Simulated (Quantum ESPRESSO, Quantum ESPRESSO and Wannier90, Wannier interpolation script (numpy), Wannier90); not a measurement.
# TiNi: intrinsic spin Hall effect

Aim: the intrinsic spin Hall conductivity of TiNi and its change with filling.

Program: Quantum ESPRESSO and Wannier90. Level of theory: PBE, plane waves, spinors with spin–orbit coupling; Wannier interpolation. Results are calculated unless marked as measured.

### 1. Starting point

The structure is tetragonal, space group P4/mmm (No. 123). The conventional cell has a = 2.736 Å, b = 2.736 Å, c = 3.581 Å, α = 90.00°, β = 90.00°, γ = 90.00°. Nearest to Ti lie 8 Ni at 2.64 Å and 4 Ti at 2.74 Å. Nearest to Ni lie 8 Ti at 2.64 Å and 4 Ni at 2.74 Å. Farther neighbours are not listed.

The cell is taken from the Materials Project. The cell comes from a database of computed structures and need not be a phase that has been made.

### 2. SCF on spinors

Anomalous and spin Hall currents need spin–orbit coupling here, so the states are spinors from the start. The run fixes the density and the energy scale for the windows of the Wannier step. With the coupling on, the direction of the moments lowers the symmetry and decides which components may be finite.

Starting order: parallel moments, majority spin along (0.00, 0.00, 1.00).

scf.in reads:

```
&control
  calculation = 'scf', prefix = 'w', outdir = './tmp', pseudo_dir = './pseudo'
/
&system
  ibrav = 0, nat = 2, ntyp = 2
  ecutwfc = 83
  occupations = 'smearing', smearing = 'fd', degauss = 0.003675
  nbnd = 55
  noncolin = .true., lspinorb = .true.
  starting_magnetization(2) = 0.067, angle1(2) = 0.0000, angle2(2) = 0.0000
/
&electrons
  conv_thr = 1e-09, mixing_beta = 0.4, mixing_mode = 'plain', electron_maxstep = 100
/
CELL_PARAMETERS angstrom
 2.73580300 0.00000000 0.00000000
 0.00000000 2.73580300 0.00000000
 0.00000000 0.00000000 3.58141000
ATOMIC_SPECIES
 Ti 1.0 Ti.upf
 Ni 1.0 Ni.upf
ATOMIC_POSITIONS crystal
 Ti 0.50000000 0.50000000 0.50000000
 Ni 0.00000000 0.00000000 0.00000000
K_POINTS automatic
 8 8 6 0 0 0
```

On the command line:

```
$ OMP_NUM_THREADS=1 mpirun -n 4 pw.x -nk 4 -in scf.in > scf.out
```

What it wrote:

```text
[excerpt: banner, timings and solver notes left out]
Program PWSCF v.7.5 starts
     bravais-lattice index     =            0
     lattice parameter (alat)  =       5.1699  a.u.
     unit-cell volume          =     180.8924 (a.u.)^3
     number of atoms/cell      =            2
     number of atomic types    =            2
     number of electrons       =        30.00
     number of Kohn-Sham states=           55
     kinetic-energy cutoff     =      83.0000  Ry
     charge density cutoff     =     332.0000  Ry
     scf convergence threshold =      1.0E-09
     mixing beta               =       0.4000
     number of iterations used =            8  plain     mixing
     Exchange-correlation= PBE
                           (   1   4   3   4   0   0   0)
     Noncollinear calculation with spin-orbit
     celldm(1)=   5.169918  celldm(2)=   0.000000  celldm(3)=   0.000000
     celldm(4)=   0.000000  celldm(5)=   0.000000  celldm(6)=   0.000000
     crystal axes: (cart. coord. in units of alat)
               a(1) = (   1.000000   0.000000   0.000000 )
               a(2) = (   0.000000   1.000000   0.000000 )
               a(3) = (   0.000000   0.000000   1.309089 )
     reciprocal axes: (cart. coord. in units 2 pi/alat)
               b(1) = (  1.000000  0.000000  0.000000 )
               b(2) = (  0.000000  1.000000  0.000000 )
               b(3) = (  0.000000  0.000000  0.763890 )
     PseudoPot. # 1 for Ti read from file:
     ./pseudo/Ti.upf
     Pseudo is Norm-conserving + core correction, Zval = 12.0
     Generated using ONCVPSP code by D. R. Hamann
     PseudoPot. # 2 for Ni read from file:
     ./pseudo/Ni.upf
     Pseudo is Norm-conserving + core correction, Zval = 18.0
     Generated using ONCVPSP code by D. R. Hamann
     atomic species   valence    mass     pseudopotential
     Ti               12.00     1.00000     Ti( 1.00)
     Ni               18.00     1.00000     Ni( 1.00)
     16 Sym. Ops., with inversion, found
   Cartesian axes
     site n.     atom                  positions (alat units)
         1        Ti     tau(   1) = (   0.5000000   0.5000000   0.6545446  )
         2        Ni     tau(   2) = (   0.0000000   0.0000000   0.0000000  )
     number of k points=    60  Fermi-Dirac smearing, width (Ry)=  0.0037
                       cart. coord. in units 2pi/alat
        k(    1) = (   0.0000000   0.0000000   0.0000000), wk =   0.0026042
        k(    2) = (   0.0000000   0.0000000   0.1273150), wk =   0.0052083
[... cut ...]
    15.6755  15.6757  16.2528  16.2529  16.8417  16.8418  16.8726  16.8727
    18.8450  18.8450  20.5012  20.5013  20.5184  20.5185  20.7024  20.7025
    25.0112  25.0113  26.5065  26.5065  27.8132  27.8134  29.3587  29.3587
    29.3742  29.3742  32.6257  32.6259  37.2276  37.2277  37.2321
          k =-0.5000-0.5000 0.2546 (  2300 PWs)   bands (ev):
   -87.0282 -87.0281 -48.8909 -48.8908 -46.7124 -46.7123 -46.6734 -46.6733
   -40.2807 -40.2807 -17.2635 -17.2635 -16.6937 -16.6937 -16.4717 -16.4717
    13.1674  13.1675  13.1875  13.1876  13.5207  13.5207  13.5798  13.5798
    15.5109  15.5110  15.5675  15.5676  15.6219  15.6219  15.6851  15.6853
    19.0124  19.0124  20.7053  20.7054  22.6900  22.6901  22.6931  22.6931
    23.9021  23.9022  25.7722  25.7722  27.3021  27.3022  27.3037  27.3037
    27.7447  27.7448  31.3550  31.3551  40.0115  40.0116  40.0146
          k =-0.5000-0.5000-0.3819 (  2304 PWs)   bands (ev):
   -87.0282 -87.0281 -48.8910 -48.8909 -46.7127 -46.7127 -46.6733 -46.6732
   -40.2801 -40.2800 -17.2652 -17.2651 -16.6934 -16.6933 -16.4808 -16.4807
    13.3873  13.3873  13.8144  13.8145  13.8462  13.8463  13.8920  13.8921
    14.8985  14.8986  14.9292  14.9294  14.9463  14.9464  15.6806  15.6808
    19.1237  19.1237  20.7071  20.7072  23.4491  23.4492  24.7327  24.7328
    24.8081  24.8082  25.1946  25.1947  25.2692  25.2693  25.3208  25.3208
    27.7139  27.7140  30.9202  30.9203  42.7121  42.7122  42.7164
     the Fermi energy is    16.4028 ev
!    total energy              =    -454.27986579 Ry
     estimated scf accuracy    <          3.2E-10 Ry
     smearing contrib. (-TS)   =      -0.00155954 Ry
     internal energy E=F+TS    =    -454.27830626 Ry
     The total energy is F=E-TS. E is the sum of the following terms:
     one-electron contribution =    -228.18743796 Ry
     hartree contribution      =     129.76901435 Ry
     xc contribution           =     -60.30993637 Ry
     ewald contribution        =    -295.54994628 Ry
     total magnetization       =    -0.00     0.00    -0.00 Bohr mag/cell
     absolute magnetization    =     0.00 Bohr mag/cell
     convergence has been achieved in  17 iterations
     XML data file, charge density, pseudopotentials, collected wavefunctions
     Called by init_run:
     Called by electrons:
     Called by c_bands:
     Called by *egterg:
     Called by h_psi:
                                        0.00s GPU  (     822 calls)
     General routines
     Parallel routines
=------------------------------------------------------------------------------=
   JOB DONE.
=------------------------------------------------------------------------------=
=------------------------------------------------------------------------------=
   JOB DONE.
=------------------------------------------------------------------------------=
```

Wall time 60 s (4 MPI ranks of Intel Xeon Platinum 8488C (Sapphire Rapids), shared host).

Numbers from this step:

| Property | Result |
| --- | --- |
| Fermi energy | 16.40 eV |
| magnetization | 0, 0, 0 μB |
| absolute magnetization | 0 μB |

Spin moment in the sphere by atom:

```tsv
atom	x (μB)	y (μB)	z (μB)	size
Ti1	0.0000	0.0000	0.0000	0.0000
Ni2	0.0000	0.0000	-0.0001	0.0001
```

The moments are lost.

### 3. Reference path

A path that lies mostly off the mesh serves as the test of the interpolation.

bands.in reads:

```
&control
  calculation = 'bands', prefix = 'w', outdir = './tmp', pseudo_dir = './pseudo', verbosity = 'low'
/
&system
  ibrav = 0, nat = 2, ntyp = 2
  ecutwfc = 83
  occupations = 'smearing', smearing = 'fd', degauss = 0.003675
  nbnd = 55
  noncolin = .true., lspinorb = .true.
  starting_magnetization(2) = 0.067, angle1(2) = 0.0000, angle2(2) = 0.0000
/
&electrons
  conv_thr = 1e-09, mixing_beta = 0.4, mixing_mode = 'plain', electron_maxstep = 100, diago_full_acc = .true.
/
CELL_PARAMETERS angstrom
 2.73580300 0.00000000 0.00000000
 0.00000000 2.73580300 0.00000000
 0.00000000 0.00000000 3.58141000
ATOMIC_SPECIES
 Ti 1.0 Ti.upf
 Ni 1.0 Ni.upf
ATOMIC_POSITIONS crystal
 Ti 0.50000000 0.50000000 0.50000000
 Ni 0.00000000 0.00000000 0.00000000
K_POINTS crystal_b
6
 0.00000000 0.00000000 0.00000000 10
 0.00000000 0.50000000 0.00000000 10
 0.50000000 0.50000000 0.00000000 10
 0.00000000 0.00000000 0.00000000 10
 0.00000000 0.00000000 0.50000000 10
 0.00000000 0.50000000 0.50000000 10
```

On the command line:

```
$ OMP_NUM_THREADS=1 mpirun -n 4 pw.x -nk 4 -in bands.in > bands.out
```

What it wrote:

```text
[excerpt: banner, timings and solver notes left out]
[banner, memory and clock lines left out]
     bravais-lattice index     =            0
     lattice parameter (alat)  =       5.1699  a.u.
     unit-cell volume          =     180.8924 (a.u.)^3
     number of atoms/cell      =            2
     number of atomic types    =            2
     number of electrons       =        30.00
     number of Kohn-Sham states=           55
     kinetic-energy cutoff     =      83.0000  Ry
     charge density cutoff     =     332.0000  Ry
     Exchange-correlation= PBE
[...]
-87.0313 -87.0312 -48.8821 -48.8820 -46.7122 -46.7122 -46.6517 -46.6516
   -40.3601 -40.3601 -17.2029 -17.2029 -16.6033 -16.6033 -16.1955 -16.1955
    12.0509  12.0510  12.7406  12.7406  14.3622  14.3622  14.4568  14.4568
    14.5744  14.5744  16.1364  16.1364  16.3730  16.3731  16.5796  16.5796
    16.9595  16.9595  18.6951  18.6951  19.3244  19.3244  19.4778  19.4779
    23.7148  23.7148  24.9762  24.9762  33.9841  33.9841  33.9874  33.9874
    34.7395  34.7396  38.2300  38.2300  39.5079  39.5079  39.9546
     XML data file, pseudopotentials, collected wavefunctions
                                        0.00s GPU  (     555 calls)
                                        0.00s GPU  (     555 calls)
```

Run time: 22 s. Hardware: 4 MPI ranks.

### 4. Non-self-consistent run

This interface needs every point of a uniform mesh, without symmetry, and many empty states for the outer window.

nscf.in reads:

```
&control
  calculation = 'nscf', prefix = 'w', outdir = './tmp', pseudo_dir = './pseudo', verbosity = 'low'
/
&system
  ibrav = 0, nat = 2, ntyp = 2
  ecutwfc = 83
  occupations = 'smearing', smearing = 'fd', degauss = 0.003675
  nbnd = 90
  noncolin = .true., lspinorb = .true.
  starting_magnetization(2) = 0.067, angle1(2) = 0.0000, angle2(2) = 0.0000
  nosym = .true., noinv = .true.
/
&electrons
  conv_thr = 1e-09, mixing_beta = 0.4, mixing_mode = 'plain', electron_maxstep = 100, diago_full_acc = .true.
/
CELL_PARAMETERS angstrom
 2.73580300 0.00000000 0.00000000
 0.00000000 2.73580300 0.00000000
 0.00000000 0.00000000 3.58141000
ATOMIC_SPECIES
 Ti 1.0 Ti.upf
 Ni 1.0 Ni.upf
ATOMIC_POSITIONS crystal
 Ti 0.50000000 0.50000000 0.50000000
 Ni 0.00000000 0.00000000 0.00000000
K_POINTS crystal
100
 0.0000000000 0.0000000000 0.0000000000 0.01000000
 0.0000000000 0.0000000000 0.2500000000 0.01000000
 0.0000000000 0.0000000000 0.5000000000 0.01000000
 ... (the rest of the uniform mesh)
```

On the command line:

```
$ OMP_NUM_THREADS=1 mpirun -n 4 pw.x -nk 4 -in nscf.in > nscf.out
```

What it wrote:

```text
[excerpt: banner, timings and solver notes left out]
[banner, memory and clock lines left out]
     bravais-lattice index     =            0
     lattice parameter (alat)  =       5.1699  a.u.
     unit-cell volume          =     180.8924 (a.u.)^3
     number of atoms/cell      =            2
     number of atomic types    =            2
     number of electrons       =        30.00
     number of Kohn-Sham states=           90
     kinetic-energy cutoff     =      83.0000  Ry
     charge density cutoff     =     332.0000  Ry
[...]
new r_m :   0.3975 (alat units)  2.0549 (a.u.) for type    2
     The potential is recalculated from file :
     ./tmp/w.save/charge-density
     Starting wfcs are   40 randomized atomic wfcs +   50 random wfcs
     Band Structure Calculation
     End of band structure calculation
     Number of k-points >= 100: set verbosity='high' to print the bands.
     the Fermi energy is    16.3130 ev
     (compare with:    16.4028 eV, computed in scf)
     XML data file, pseudopotentials, collected wavefunctions
                                        0.00s GPU  (     890 calls)
                                        0.00s GPU  (     890 calls)
```

Elapsed: 81 s, on 4 MPI ranks.

### 5. The interface to Wannier90

Overlaps between neighbouring points give spreads and the position operator; the spin matrices serve the spin current.

pw2wan.in reads:

```
&inputpp
  outdir = './tmp', prefix = 'w', seedname = 'w'
  write_mmn = .true., write_amn = .true., write_spn = .true., spn_formatted = .true.
/
```

On the command line:

```
$ OMP_NUM_THREADS=1 mpirun -n 4 pw2wannier90.x -in pw2wan.in > pw2wannier90.out
```

What it wrote:

```text
[excerpt: banner, timings and solver notes left out]
[banner, memory and clock lines left out]
     Reading nscf_save data
     ./tmp/w.save/
     IMPORTANT: XC functional enforced from input :
     Exchange-correlation= PBE
                           (   1   4   3   4   0   0   0)
     Any further DFT definition will be discarded
     Please, verify this is what you really want
     Reading collected, re-writing distributed wavefunctions
      Spin CASE ( non-collinear )
  Wannier mode is: standalone
  -----------------
  *** Reading nnkp
  -----------------
[...]
0.500000    0.500000    0.654545  1  1  1    1.000000
[... cut ...]
  *** Compute  A projections
  Number of local k points =      100
  AMN calculated
  ---------------
  *** Compute  M
  ---------------
  Number of local k points =      100
  MMN calculated
  ------------------
  *** Compute  Spin
  ------------------
  Number of local k points =      100
  SPIN calculated
  *** Orbital terms are not computed
  *** SHC terms are not computed
  ----------------
  *** Write bands
  ----------------
  *** Plot info is not printed
  *** Parity info is not printed
  ------------
  *** Stop pp
  ------------
     Internal routines:
     Internal routines:
```

The job ended after 23 s (4 MPI ranks).

### 6. Wannier90

The subspace is chosen for smoothness across the zone with the frozen states kept; with no localisation steps the functions are the projections of the trial orbitals on that subspace.

w.win reads:

```
num_wann = 36
num_bands = 74
exclude_bands = 1-16
dis_win_max = 64.33
dis_froz_max = 19.4
dis_num_iter = 100
dis_conv_tol = 1e-7
dis_mix_ratio = 0.8
num_iter = 0
conv_tol = 1e-6
conv_window = 4
num_print_cycles = 50
guiding_centres = true
spinors = true
spn_formatted = true
write_u_matrices = true
begin projections
f=0.500000,0.500000,0.500000:s;p;d
f=0.000000,0.000000,0.000000:s;p;d
end projections
begin unit_cell_cart
ang
 2.73580300 0.00000000 0.00000000
 0.00000000 2.73580300 0.00000000
 0.00000000 0.00000000 3.58141000
end unit_cell_cart
begin atoms_frac
Ti 0.50000000 0.50000000 0.50000000
Ni 0.00000000 0.00000000 0.00000000
end atoms_frac
mp_grid = 5 5 4
begin kpoints
 0.0000000000 0.0000000000 0.0000000000
 0.0000000000 0.0000000000 0.2500000000
 0.0000000000 0.0000000000 0.5000000000
 ... (the rest of the uniform mesh)
end kpoints
```

On the command line:

```
$ OMP_NUM_THREADS=1 mpirun -n 4 wannier90.x w > wannier90.out
```

What it wrote:

```text
[excerpt: banners, tables of k-points and intermediate centres left out]
                                    SYSTEM
                                    ------
                              Lattice Vectors (Ang)
                    a_1     2.735803   0.000000   0.000000
                    a_2     0.000000   2.735803   0.000000
                    a_3     0.000000   0.000000   3.581410
                   Unit Cell Volume:      26.80549  (Ang^3)
                        Reciprocal-Space Vectors (Ang^-1)
                    b_1     2.296651   0.000000   0.000000
                    b_2     0.000000   2.296651   0.000000
                    b_3     0.000000   0.000000   1.754389
 *----------------------------------------------------------------------------*
 |   Site       Fractional Coordinate          Cartesian Coordinate (Ang)     |
 +----------------------------------------------------------------------------+
 | ti   1   0.50000   0.50000   0.50000   |    1.36790   1.36790   1.79070    |
 | ni   1   0.00000   0.00000   0.00000   |    0.00000   0.00000   0.00000    |
 *----------------------------------------------------------------------------*
                                ------------
                                K-POINT GRID
                                ------------
             Grid size =  5 x  5 x  4      Total points =  100
 *---------------------------------- MAIN ------------------------------------*
 |  Number of Wannier Functions               :                36             |
 |  Number of Objective Wannier Functions     :                36             |
 |  Number of input Bloch states              :                74             |
[... cut ...]
  WF centre and spread    4  (  1.367902,  1.367902,  1.790705 )     2.00181606
  WF centre and spread    5  (  1.367901,  1.367902,  1.790705 )     1.93029953
  WF centre and spread    6  (  1.367901,  1.367902,  1.790705 )     1.93029818
  WF centre and spread    7  (  1.367902,  1.367901,  1.790705 )     1.93029953
  WF centre and spread    8  (  1.367902,  1.367901,  1.790705 )     1.93029818
  WF centre and spread    9  (  1.367901,  1.367901,  1.790705 )     0.83660691
  WF centre and spread   10  (  1.367901,  1.367901,  1.790705 )     0.83660560
  WF centre and spread   11  (  1.367901,  1.367902,  1.790705 )     0.78195068
  WF centre and spread   12  (  1.367901,  1.367902,  1.790705 )     0.78195112
  WF centre and spread   13  (  1.367901,  1.367901,  1.790705 )     0.78195068
  WF centre and spread   14  (  1.367902,  1.367901,  1.790705 )     0.78195112
  WF centre and spread   15  (  1.367901,  1.367901,  1.790705 )     0.75380593
  WF centre and spread   16  (  1.367901,  1.367901,  1.790705 )     0.75380486
  WF centre and spread   17  (  1.367901,  1.367902,  1.790705 )     0.82136365
  WF centre and spread   18  (  1.367902,  1.367901,  1.790705 )     0.82136490
  WF centre and spread   19  (  0.000000, -0.000000,  0.000000 )     1.43369697
  WF centre and spread   20  (  0.000000,  0.000000, -0.000000 )     1.43369631
  WF centre and spread   21  (  0.000000,  0.000000, -0.000000 )     1.41107804
  WF centre and spread   22  (  0.000000,  0.000000, -0.000000 )     1.41107746
  WF centre and spread   23  (  0.000000, -0.000000, -0.000000 )     1.44359082
  WF centre and spread   24  ( -0.000000, -0.000000,  0.000000 )     1.44358949
  WF centre and spread   25  ( -0.000000, -0.000000,  0.000000 )     1.44359082
  WF centre and spread   26  (  0.000000,  0.000000, -0.000000 )     1.44358949
  WF centre and spread   27  (  0.000000, -0.000000, -0.000000 )     0.49141180
  WF centre and spread   28  ( -0.000000, -0.000000, -0.000000 )     0.49141104
  WF centre and spread   29  ( -0.000000, -0.000000,  0.000000 )     0.52700598
  WF centre and spread   30  (  0.000000, -0.000000,  0.000000 )     0.52700490
  WF centre and spread   31  ( -0.000000,  0.000000,  0.000000 )     0.52700598
  WF centre and spread   32  ( -0.000000, -0.000000,  0.000000 )     0.52700490
  WF centre and spread   33  (  0.000000,  0.000000, -0.000000 )     0.48216862
  WF centre and spread   34  ( -0.000000,  0.000000,  0.000000 )     0.48216666
  WF centre and spread   35  ( -0.000000, -0.000000, -0.000000 )     0.53140371
  WF centre and spread   36  ( -0.000000, -0.000000,  0.000000 )     0.53140323
  Sum of centres and spreads ( 24.622227, 24.622227, 32.232690 )    40.22707972
         Spreads (Ang^2)       Omega I      =    22.408036003
        ================       Omega D      =     0.000006071
                               Omega OD     =    17.819037647
    Final Spread (Ang^2)       Omega Total  =    40.227079722
 Writing checkpoint file w.chk... done
 *---------------------------------------------------------------------------*
 |                               PLOTTING                                    |
 *---------------------------------------------------------------------------*
 *===========================================================================*
 *===========================================================================*
 All done: wannier90 exiting
```

This step gave:

```
gauge-invariant spread : 22.41 Å²
diagonal spread        : 6.07e-6 Å²
off-diagonal spread    : 17.82 Å²
total spread           : 40.23 Å²
```

[end of part 1 of 2]

[Logs and program files are shortened in this print: banners, set-up blocks, solver, clock and traceback lines can be left out without a mark of their own.]

[Logs are printed without paths, hosts, clocks, repeated set-up lines and the standing remarks that a program may print on its own settings, such as how far it seeks lower states.]

[Hosts, paths, dates, database ids (printed as entryN), source tags and the programs' standing remarks are cut or masked in the printed files.]

[Where a cell is said to come from a database of computed structures, the database is the Materials Project.]

[Lattice constants of own cells that a recipe calls measured were typed without a cited source.]
